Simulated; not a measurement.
**Al2O3: band edges, effective masses and transport**

Wanted: the gap, valleys, effective masses and constant-relaxation-time transport of Al2O3.

Main program and level: unnamed code; DFT PBEsol, scalar-relativistic, plane waves, PAW; PAW set soft_1.

Most raw output is cut from this account.

### 1. Starting point

It takes space group Cmc2_1 (No. 36, orthorhombic). Conventional cell: a = 9.671 Å, b = 5.504 Å, c = 4.925 Å, α = 90.00°, β = 90.00°, γ = 90.00°. Nearest to Al lie 4 O at 1.68 to 1.80 Å. O has 2 Al at 1.68 Å nearest. O has 3 Al at 1.78 to 1.80 Å nearest. Farther neighbours and most contacts between anions are not listed.

Structure file:

```cif
data_structure
_symmetry_space_group_name_H-M 'Cmc2_1'
_symmetry_Int_Tables_number 36
_cell_length_a 9.6711
_cell_length_b 5.5043
_cell_length_c 4.9245
_cell_angle_alpha 90.000
_cell_angle_beta 90.000
_cell_angle_gamma 90.000
_cell_volume 262.15
loop_
_atom_site_label
_atom_site_type_symbol
_atom_site_symmetry_multiplicity
_atom_site_Wyckoff_symbol
_atom_site_fract_x
_atom_site_fract_y
_atom_site_fract_z
_atom_site_occupancy
Al1 Al 8 b 0.83185 0.83952 0.43177 1
O1 O 4 a 0.00000 0.21910 0.98915 1
O2 O 8 b 0.77889 0.87995 0.08752 1
```

### 2. A first look on a coarse mesh

A cheap first run: it tells metal from semiconductor and sets the mesh and the occupations of what follows.

input.yaml reads:

```yaml
crystal:
  lattice:
    - [4.83555843, -2.75216853, 0.0]
    - [4.83555843, 2.75216853, 0.0]
    - [0.0, 0.0, 4.92453293]
  atoms:
    - { symbol: Al, position: [0.99232898, 0.67136322, 0.93177223] }
    - { symbol: Al, position: [0.32863678, 0.00767102, 0.93177223] }
    - { symbol: Al, position: [0.67136322, 0.99232898, 0.43177223] }
    - { symbol: Al, position: [0.00767102, 0.32863678, 0.43177223] }
    - { symbol: O, position: [0.78089821, 0.21910179, 0.4891512] }
    - { symbol: O, position: [0.89893713, 0.65883601, 0.58752217] }
    - { symbol: O, position: [0.34116399, 0.10106287, 0.58752217] }
    - { symbol: O, position: [0.65883601, 0.89893713, 0.08752217] }
    - { symbol: O, position: [0.10106287, 0.34116399, 0.08752217] }
    - { symbol: O, position: [0.21910179, 0.78089821, 0.9891512] }
kpoints:
  mp_grid: { grid: [4, 4, 4] }
hamiltonian:
  xc: pbesol
  pseudopotentials: { kind: paw, paw: { folder: soft_1 }, xc_functional: pbe }
scf:
  occupations: { method: gaussian, width: 0.1 }
output:
  forces: true
  stress: true
  eigenvalues: true
basis:
  ecutwfc: 600.0
```

Started as:

```sh
> dft run input.yaml --threads 8 --pin off --max-ram 16384MiB --backend cpu --events-out ev --progress --plain --runs-dir out
```

Elapsed: 1.6 s, on 8 threads of Arm Neoverse V2, shared host; peak memory 0.61 GiB; 11 s of CPU time.

A gap read on the k-mesh alone can miss the band edges.

Numbers from this step:

```
free energy                         : -5477.5612 eV
pressure                            : 1.876 GPa
energy per atom                     : -547.7561 eV
volume per atom                     : 13.11 Å³/atom
VBM k                               : 0, 0, 0
CBM k                               : 0, 0, 0
gap on the ground-state mesh        : 4.239 eV
direct gap on the ground-state mesh : 4.239 eV
```

Force by atom:

```csv
atom,x (eV/Å),y (eV/Å),z (eV/Å),size
Al1,0.0696,-0.0060,-0.0202,0.0727
Al2,-0.0696,-0.0060,-0.0202,0.0727
Al3,0.0696,0.0060,-0.0202,0.0727
Al4,-0.0696,0.0060,-0.0202,0.0727
O5,0.0000,0.0660,0.0731,0.0985
O6,-0.0168,0.0057,-0.0164,0.0242
O7,0.0168,0.0057,-0.0164,0.0242
O8,-0.0168,-0.0057,-0.0164,0.0242
O9,0.0168,-0.0057,-0.0164,0.0242
O10,0.0000,-0.0660,0.0731,0.0985
```

The cell starts compressed (1.9 GPa), and the mesh shows a gap of 4.24 eV.

### 3. Relaxation

Band edges move by tens of meV for each per cent of volume, so cell and ions are relaxed before anything is read from the bands.

input.yaml, as its differences from that of step 2:

```diff
@@ -22,3 +22,3 @@
 scf:
-  occupations: { method: gaussian, width: 0.1 }
+  occupations: { method: gaussian, width: 0.02 }
 output:
@@ -27,3 +27,12 @@
   eigenvalues: true
+  write_density: true
+  write_potential: true
+  elf: true
+  volumetric_format: npy
 basis:
   ecutwfc: 600.0
+relax:
+  adjacent_minimum: "off"
+  f_tol: 0.005
+  max_steps: 80
+  cell: { stress_tol: 0.05 }
```

Elapsed: 12 s, on 8 threads; peak memory 0.69 GiB; 88 s of CPU time.

Relaxation path:

```csv
step,energy less that of the first step (eV),largest force component (eV/Å),pressure (GPa),volume (Å³)
1,0.0000,0.0731,1.88,131.07
2,-0.0068,0.0491,1.06,131.78
3,-0.0101,0.0182,0.01,132.72
4,-0.0102,0.0108,-0.01,132.64
5,-0.0103,0.0074,-0.01,132.61
6,-0.0103,0.0018,0.00,132.62
7*,-0.0104,0.0018,0.00,132.62
```

Relaxation steps marked * repeat the geometry before them on a plane-wave basis chosen anew for their cell, so energy and pressure can jump there.

The run keeps the 4 symmetry operations that it works with, so distortions that break them were not tested.

```csv
"conventional cell, symmetrised",before,after,change
a (Å),9.671,9.708,+0.4 %
b (Å),5.504,5.530,+0.5 %
c (Å),4.925,4.941,+0.3 %
volume (Å³/atom),13.11,13.26,+1.2 %
```

The atoms that moved most (Å, as changes of fractional coordinates times the final cell):

```csv
atom,dx,dy,dz,length
O10,0.000,0.001,0.011,0.011
O5,0.000,-0.001,0.011,0.011
```

Numbers from this step:

```
free energy                         : -5477.5716 eV
pressure                            : -2.12e-4 GPa
energy per atom                     : -547.7572 eV
volume per atom                     : 13.26 Å³/atom
gap on the ground-state mesh        : 4.174 eV
direct gap on the ground-state mesh : 4.174 eV
```

Electrostatic potential energy in the ab plane of the conventional cell at fractional z = 0.087, with atoms of O within 0.2 Å of it. With pseudopotentials it is smooth inside the atoms' cores, unlike the true potential.

Ten even steps from '_' (-35 eV) to '@' (10 eV), each cell a mean:
```
@@@@@@%%**..__==@@@@@@@@@@@@@@@@@@@@@@##..__--%%@@@@@@
@@@@@@@@==____..%%@@@@@@@@@@@@@@@@@@@@==____..##@@@@@@
@@@@@@@@**..__--##%%%%@@%%##%%@@@@%%%%++..__--%%@@@@@@
@@@@@@@@@@##++******##%%**::==%%%%****##****%%@@@@@@@@
@@@@@@@@@@@@%%**++++**%%**::==####++++**##%%@@@@@@@@@@
@@@@@@@@@@@@%%##++++**%%%%####%%##++++**%%@@@@@@@@@@@@
@@@@@@@@@@@@%%##****##%%@@@@@@@@%%##**##%%@@@@@@@@@@@@
@@@@@@@@@@@@**--==##%%@@@@@@@@@@@@%%++--==%%@@@@@@@@@@
@@@@@@@@@@%%::____++@@@@@@@@@@@@@@##..____++@@@@@@@@@@
@@@@@@@@%%##..____++@@@@@@@@@@@@@@%%..____++%%%%@@@@@@
==##%%%%####++::--%%@@@@@@@@@@@@@@@@++::--**####%%%%++
::++%%**++++##%%%%@@@@@@@@@@@@@@@@@@@@%%##**++**####--
==##%%**++++**%%@@@@@@@@@@@@@@@@@@@@@@%%##++++++##%%++
@@@@%%##++**##%%@@@@@@@@@@@@@@@@@@@@@@@@%%**++**##@@@@
@@@@@@%%##****%%@@@@@@@@@@@@@@@@@@@@@@@@##**####%%@@@@
```
Columns run along a (9.7 Å; values clipped at the 3rd and 97th percentile), rows up along b (5.5 Å), edges of the conventional cell, whose origin can differ from the input's. Atoms in or near the plane, at fractional coordinates: O at (0.28, 0.38), O at (0.78, 0.88), O at (0.22, 0.88), O at (0.72, 0.38).

Valence density in the ab plane of the conventional cell at fractional z = 0.087, with atoms of O within 0.2 Å of it. It is the smooth field of the valence electrons, not physical close to the nuclei.

Ten steps, logarithmic in the rise over the least value, from '_' (0.0 e/Å³) to '@' (7.4 e/Å³), each cell a mean:
```
__....--**%%%%##==::______....____..--++%%%%##==::..__
____..--##@@@@%%++::....::--::::....--**@@@@%%++::____
____..--**%%@@##==::::--==++++--::::--**%%@@##==::____
______::==++**++--::::==**####++--::--==++**++--..____
______..::::----::..::==**####++--::::::----::..______
__________..::::::::::--==++++==::::::::::::..________
__________::--====--::::::----::::::--====::..________
________..--++##**++--..........::==**##**==::________
::......::==%%@@@@**--..______..::++%%@@@@**--........
==--::..::++%%@@@@**--..________::++%%@@@@**--::::--==
**++--::::==**####++::..________..==**####++--::--==**
%%**==::::--======::..____________::--====--::::--++##
**++==::..::::::::..________________..::::::::::--==**
==--::::::----::..__________________..::------::::--==
::::::::==++++==::..________________..--++++==--::..::
```
Columns run along a (9.7 Å), rows up along b (5.5 Å), edges of the conventional cell, whose origin can differ from the input's. Atoms in or near the plane, at fractional coordinates: O at (0.28, 0.38), O at (0.78, 0.88), O at (0.22, 0.88), O at (0.72, 0.38).

ELF in the ab plane of the conventional cell at fractional z = 0.087, with atoms of O within 0.2 Å of it. It is the smooth field of the valence electrons, not physical close to the nuclei.

Ten even steps from '0' (0.00) to '9' (0.82), each cell a mean:
```
001599898300233101699897300
002797598412677412797588400
002798898325999731698898400
001589996238999951489986300
000234441038999961134442100
000001122126899741122100000
000013577522566413786410000
110037999841121126999851001
641048967961000048968961035
974149967972000148967961268
997238999961000048999951489
998314777630000025777521699
997301222100000001222101599
874135431000000000024541268
431379985200000000379985124
```
Columns run along a (9.7 Å), rows up along b (5.5 Å), edges of the conventional cell, whose origin can differ from the input's. Atoms in or near the plane, at fractional coordinates: O at (0.28, 0.38), O at (0.78, 0.88), O at (0.22, 0.88), O at (0.72, 0.38).

### 4. Tighter thresholds

The runs that follow take small differences, which need a base closer to rest than an ordinary relaxation gives.

input.yaml reads:

```yaml
crystal:
  lattice:
    - [4.8540841269, -2.7648528615, 0.0]
    - [4.8540841269, 2.7648528615, 0.0]
    - [0.0, 0.0, 4.9407441942]
  atoms:
    - { symbol: Al, position: [0.9926541438, 0.6717391558, 0.9311941723] }
    - { symbol: Al, position: [0.3282608442, 0.0073458562, 0.9311941723] }
    - { symbol: Al, position: [0.6717391558, 0.9926541438, 0.4311941723] }
    - { symbol: Al, position: [0.0073458562, 0.3282608442, 0.4311941723] }
    - { symbol: O, position: [0.7811494034, 0.2188505966, 0.4913597515] }
    - { symbol: O, position: [0.8984453419, 0.658823482, 0.5869959519] }
    - { symbol: O, position: [0.341176518, 0.1015546581, 0.5869959519] }
    - { symbol: O, position: [0.658823482, 0.8984453419, 0.0869959519] }
    - { symbol: O, position: [0.1015546581, 0.341176518, 0.0869959519] }
    - { symbol: O, position: [0.2188505966, 0.7811494034, 0.9913597515] }
kpoints:
  mp_grid: { grid: [4, 4, 4] }
hamiltonian:
  xc: pbesol
  pseudopotentials: { kind: paw, paw: { folder: soft_1 }, xc_functional: pbe }
scf:
  occupations: { method: fixed }
output:
  forces: true
  stress: true
  eigenvalues: true
basis:
  ecutwfc: 600.0
relax:
  adjacent_minimum: "off"
  f_tol: 0.001
  max_steps: 60
  cell: { stress_tol: 0.01 }
```

It took 6.1 s on 8 threads; peak memory 0.68 GiB; 45 s of CPU time.

Little changed from the start: no atom moved by 0.005 Å and no cell edge by 0.1 %.

Numbers from this step:

```yaml
pressure: 2.28e-5 GPa
gap_on_the_ground_state_mesh: 4.175 eV
direct_gap_on_the_ground_state_mesh: 4.175 eV
```

### 5. Bands over the whole zone

A mesh of 8×8×8 points at fixed density shows where the extrema lie and feeds the interpolation.

input.yaml reads:

```yaml
crystal:
  lattice:
    - [4.8539578479, -2.7651021097, 0.0]
    - [4.8539578479, 2.7651021097, 0.0]
    - [0.0, 0.0, 4.9405372937]
  atoms:
    - { symbol: Al, position: [0.9926308012, 0.6717638078, 0.9312005677] }
    - { symbol: Al, position: [0.3282361922, 0.0073691988, 0.9312005677] }
    - { symbol: Al, position: [0.6717638078, 0.9926308012, 0.4312005677] }
    - { symbol: Al, position: [0.0073691988, 0.3282361922, 0.4312005677] }
    - { symbol: O, position: [0.7811646646, 0.2188353354, 0.491357684] }
    - { symbol: O, position: [0.898464699, 0.6588077272, 0.5869905903] }
    - { symbol: O, position: [0.3411922728, 0.101535301, 0.5869905903] }
    - { symbol: O, position: [0.6588077272, 0.898464699, 0.0869905903] }
    - { symbol: O, position: [0.101535301, 0.3411922728, 0.0869905903] }
    - { symbol: O, position: [0.2188353354, 0.7811646646, 0.991357684] }
kpoints:
  mp_grid: { grid: [4, 4, 4] }
  band_path:
    path:
      - [[0.0, 0.0, 0.0], [0.5, 0.5, 0.0], [0.33112792, 0.66887208, 0.0]]
      - [[-0.33112792, 0.33112792, 0.0], [0.0, 0.0, 0.0], [0.0, 0.0, 0.5], [-0.33112792, 0.33112792, 0.5]]
      - [[0.33112792, 0.66887208, 0.5], [0.5, 0.5, 0.5], [0.5, 0.5, 0.0]]
      - [[0.0, 0.0, 0.0], [0.0, 0.5, 0.0], [0.0, 0.5, 0.5], [0.0, 0.0, 0.5], [0.5, 0.5, 0.5]]
    npoints: 8
hamiltonian:
  xc: pbesol
  pseudopotentials: { kind: paw, paw: { folder: soft_1 }, xc_functional: pbe }
scf:
  occupations: { method: gaussian, width: 0.01 }
  n_extra_bands: 16
output:
  eigenvalues: true
  boltztrap: { nscf_kmesh: [8, 8, 8] }
basis:
  ecutwfc: 600.0
checkpoint:
  read: start.run
  write: ck
  compress: false
  write_wavefunctions: false
  write_every: 100000
```

Elapsed: 14 s, on 8 threads; peak memory 0.96 GiB.

Numbers from this step:

| Quantity | Value |
| --- | --- |
| free energy | -5477.5718 eV |

Electronic bands along the path, in eV, zero at the Fermi level of the run; v1 is the highest filled band, c1 the lowest empty one:

```csv
point,v4,v3,v2,v1,c1,c2,c3,c4
Γ,-2.96,-2.56,-2.14,-2.09,2.09,6.38,6.55,6.88
halfway,-2.79,-2.64,-2.29,-2.17,2.80,6.11,6.16,6.68
Y,-3.01,-2.72,-2.32,-2.30,3.90,4.98,6.42,6.60
halfway,-3.00,-2.65,-2.34,-2.32,4.11,5.08,6.09,6.54
F0,-2.96,-2.48,-2.40,-2.35,4.65,5.01,5.51,6.74
jump to Δ0,-2.96,-2.48,-2.40,-2.35,4.65,5.01,5.51,6.74
halfway,-2.90,-2.52,-2.31,-2.16,3.11,5.97,6.31,6.60
Γ,-2.96,-2.56,-2.14,-2.09,2.09,6.38,6.55,6.88
halfway,-2.75,-2.57,-2.17,-2.15,2.89,6.02,6.29,6.54
Z,-2.54,-2.54,-2.23,-2.23,4.50,4.50,5.91,5.91
halfway,-2.62,-2.62,-2.17,-2.17,5.05,5.05,5.89,5.89
B0,-2.76,-2.76,-2.23,-2.23,5.69,5.69,5.84,5.84
jump to G0,-2.76,-2.76,-2.23,-2.23,5.69,5.69,5.84,5.84
halfway,-2.81,-2.81,-2.29,-2.29,5.53,5.53,5.91,5.91
T,-2.83,-2.83,-2.33,-2.33,5.46,5.46,5.89,5.89
halfway,-2.96,-2.68,-2.34,-2.32,4.42,5.28,6.25,6.31
Y,-3.01,-2.72,-2.32,-2.30,3.90,4.98,6.42,6.60
jump to Γ,-2.96,-2.56,-2.14,-2.09,2.09,6.38,6.55,6.88
halfway,-2.86,-2.54,-2.28,-2.15,2.87,6.05,6.36,6.83
S,-2.77,-2.52,-2.33,-2.30,4.27,4.73,6.55,6.84
halfway,-2.64,-2.55,-2.27,-2.27,4.63,4.93,6.18,6.55
R,-2.56,-2.56,-2.21,-2.21,5.41,5.41,6.03,6.03
halfway,-2.55,-2.55,-2.23,-2.23,4.91,4.91,5.94,5.94
Z,-2.54,-2.54,-2.23,-2.23,4.50,4.50,5.91,5.91
halfway,-2.48,-2.48,-2.40,-2.40,4.86,4.86,6.01,6.01
T,-2.83,-2.83,-2.33,-2.33,5.46,5.46,5.89,5.89
```

On this path the gap is direct, 4.17 eV, with the valence top at Γ and the conduction bottom at Γ.

### 6. Locating the extrema

An extremum need not lie on a mesh point. Small steps around each candidate give slope and curvature, and a Newton step moves towards the true extremum.

input.yaml, the sections that differ from step 5:

```yaml
kpoints:
  mp_grid: { grid: [4, 4, 4] }
output:
  eigenvalues: true
  eigenstates:
    kpoints:
      - [0.125, -0.125, 0.25]
      - [0.186404731, -0.063595269, 0.25]
      - [0.090020225, -0.090020225, 0.25]
      - [0.125, -0.125, 0.3125]
      - [0.143685266, -0.056845862, 0.25]
      - [0.193154138, -0.106314734, 0.25]
      - [0.168419702, -0.081580298, 0.294194174]
      - [0.168419702, -0.081580298, 0.205805826]
      - [0.100265564, -0.100265564, 0.294194174]
      - [0.100265564, -0.100265564, 0.205805826]
      - [0.063595269, -0.186404731, 0.25]
      - [0.159979775, -0.159979775, 0.25]
      - [0.125, -0.125, 0.1875]
      - [0.106314734, -0.193154138, 0.25]
      - [0.056845862, -0.143685266, 0.25]
      - [0.081580298, -0.168419702, 0.205805826]
      - [0.081580298, -0.168419702, 0.294194174]
      - [0.149734436, -0.149734436, 0.205805826]
      - [0.149734436, -0.149734436, 0.294194174]
# crystal, hamiltonian, scf, basis, checkpoint: as in step 5
```

It took 3.3 s on 8 threads; peak memory 0.68 GiB.

### 7. Locating the extrema

input.yaml, the sections that differ from step 6:

```yaml
output:
  eigenvalues: true
  eigenstates:
    kpoints:
      - [0.092196689, -0.092196689, 0.176830412]
      - [0.112664933, -0.071728446, 0.176830412]
      - [0.080536765, -0.080536765, 0.176830412]
      - [0.092196689, -0.092196689, 0.197663745]
      - [0.098425112, -0.069478644, 0.176830412]
      - [0.114914735, -0.085968267, 0.176830412]
      - [0.106669923, -0.077723456, 0.191561803]
      - [0.106669923, -0.077723456, 0.162099021]
      - [0.083951878, -0.083951878, 0.191561803]
      - [0.083951878, -0.083951878, 0.162099021]
      - [0.071728446, -0.112664933, 0.176830412]
      - [0.103856614, -0.103856614, 0.176830412]
      - [0.092196689, -0.092196689, 0.155997079]
      - [0.085968267, -0.114914735, 0.176830412]
      - [0.069478644, -0.098425112, 0.176830412]
      - [0.077723456, -0.106669923, 0.162099021]
      - [0.077723456, -0.106669923, 0.191561803]
      - [0.100441501, -0.100441501, 0.162099021]
      - [0.100441501, -0.100441501, 0.191561803]
# crystal, kpoints, hamiltonian, scf, basis, checkpoint: as in step 6
```

Run time: 3.5 s. Hardware: 8 threads; peak memory 0.67 GiB; 26 s of CPU time.

### 8. Effective masses

The curvature is taken from levels at small steps around each extremum, in 13 directions and at two step lengths.

input.yaml, the sections that differ from step 7:

```yaml
output:
  eigenvalues: true
  eigenstates:
    kpoints:
      - [0.0, 0.0, 0.0]
      - [0.006180251, 0.006180251, 0.0]
      - [-0.003520637, 0.003520637, 0.0]
      - [0.0, 0.0, 0.006290487]
      - [0.001880631, 0.006859564, 0.0]
      - [0.006859564, 0.001880631, 0.0]
      - [0.004370097, 0.004370097, 0.004448046]
      - [0.004370097, 0.004370097, -0.004448046]
      [... 151 more points cut here ...]
# crystal, kpoints, hamiltonian, scf, basis, checkpoint: as in step 7
```

Elapsed: 16 s, on 8 threads; peak memory 1.1 GiB.

This step gave:

| Property | Result |
| --- | --- |
| gap | 4.175 eV |
| least direct gap at the extrema | 4.175 eV |

Principal masses from central differences at 0.008 and 0.03 1/Å; none where several bands meet, where no mass tensor could be fitted or where the gap at the point is too small for a parabola. Band extrema:

```csv
band,point,k1,k2,k3,valleys in the zone,degeneracy,E - E_VBM (eV),direct gap there (eV),m1 (m_e),m2 (m_e),m3 (m_e),DOS mass of one valley (m_e),conductivity mass (m_e),non-parabolicity (1/eV)
conduction,Γ,0,0,0,1,1,4.175,4.175,0.411,0.438,0.484,0.443,0.442,-
valence,Γ,0,0,0,1,1,0,4.175,4.79,5.67,26.6,8.97,7.1,-
valence,"(0.08,-0.08,0.15)",0.0824,-0.0824,0.151,4,1,-0.0038,4.758,2.49,2.63,33.8,6.05,3.69,-
```

Cartesian directions of the cell. Directional masses, by row:

```csv
band,point,branch from the edge,offset from the edge (eV),m along 100 (m_e),m along 010 (m_e),m along 001 (m_e),m along 110 (m_e),m along 101 (m_e),m along 011 (m_e),m along 111 (m_e)
conduction,Γ,1,0,0.484,0.438,0.411,0.46,0.444,0.424,0.442
valence,Γ,1,0,4.84,25.3,5.57,7.99,5.17,9.62,7.12
valence,Γ,2,0.0521,1.62,1.76,8.39,1.69,2.71,2.86,2.29
valence,"(0.08,-0.08,0.15)",1,0,2.49,3.84,6.69,3.02,3.62,2.69,2.62
```

The refined gap is 4.175 eV, within a few meV of the value on the ground-state mesh.

(Continued in part 2 of 2.)

[Launcher and loader lines and one remark on files are left out of these logs.]

[Logs are printed without paths, hosts, clocks, repeated set-up lines and the standing remarks that a program may print on its own settings, such as how far it seeks lower states.]

[Hosts, paths, dates, database ids (printed as entryN), source tags and the programs' standing remarks are cut or masked in the printed files.]
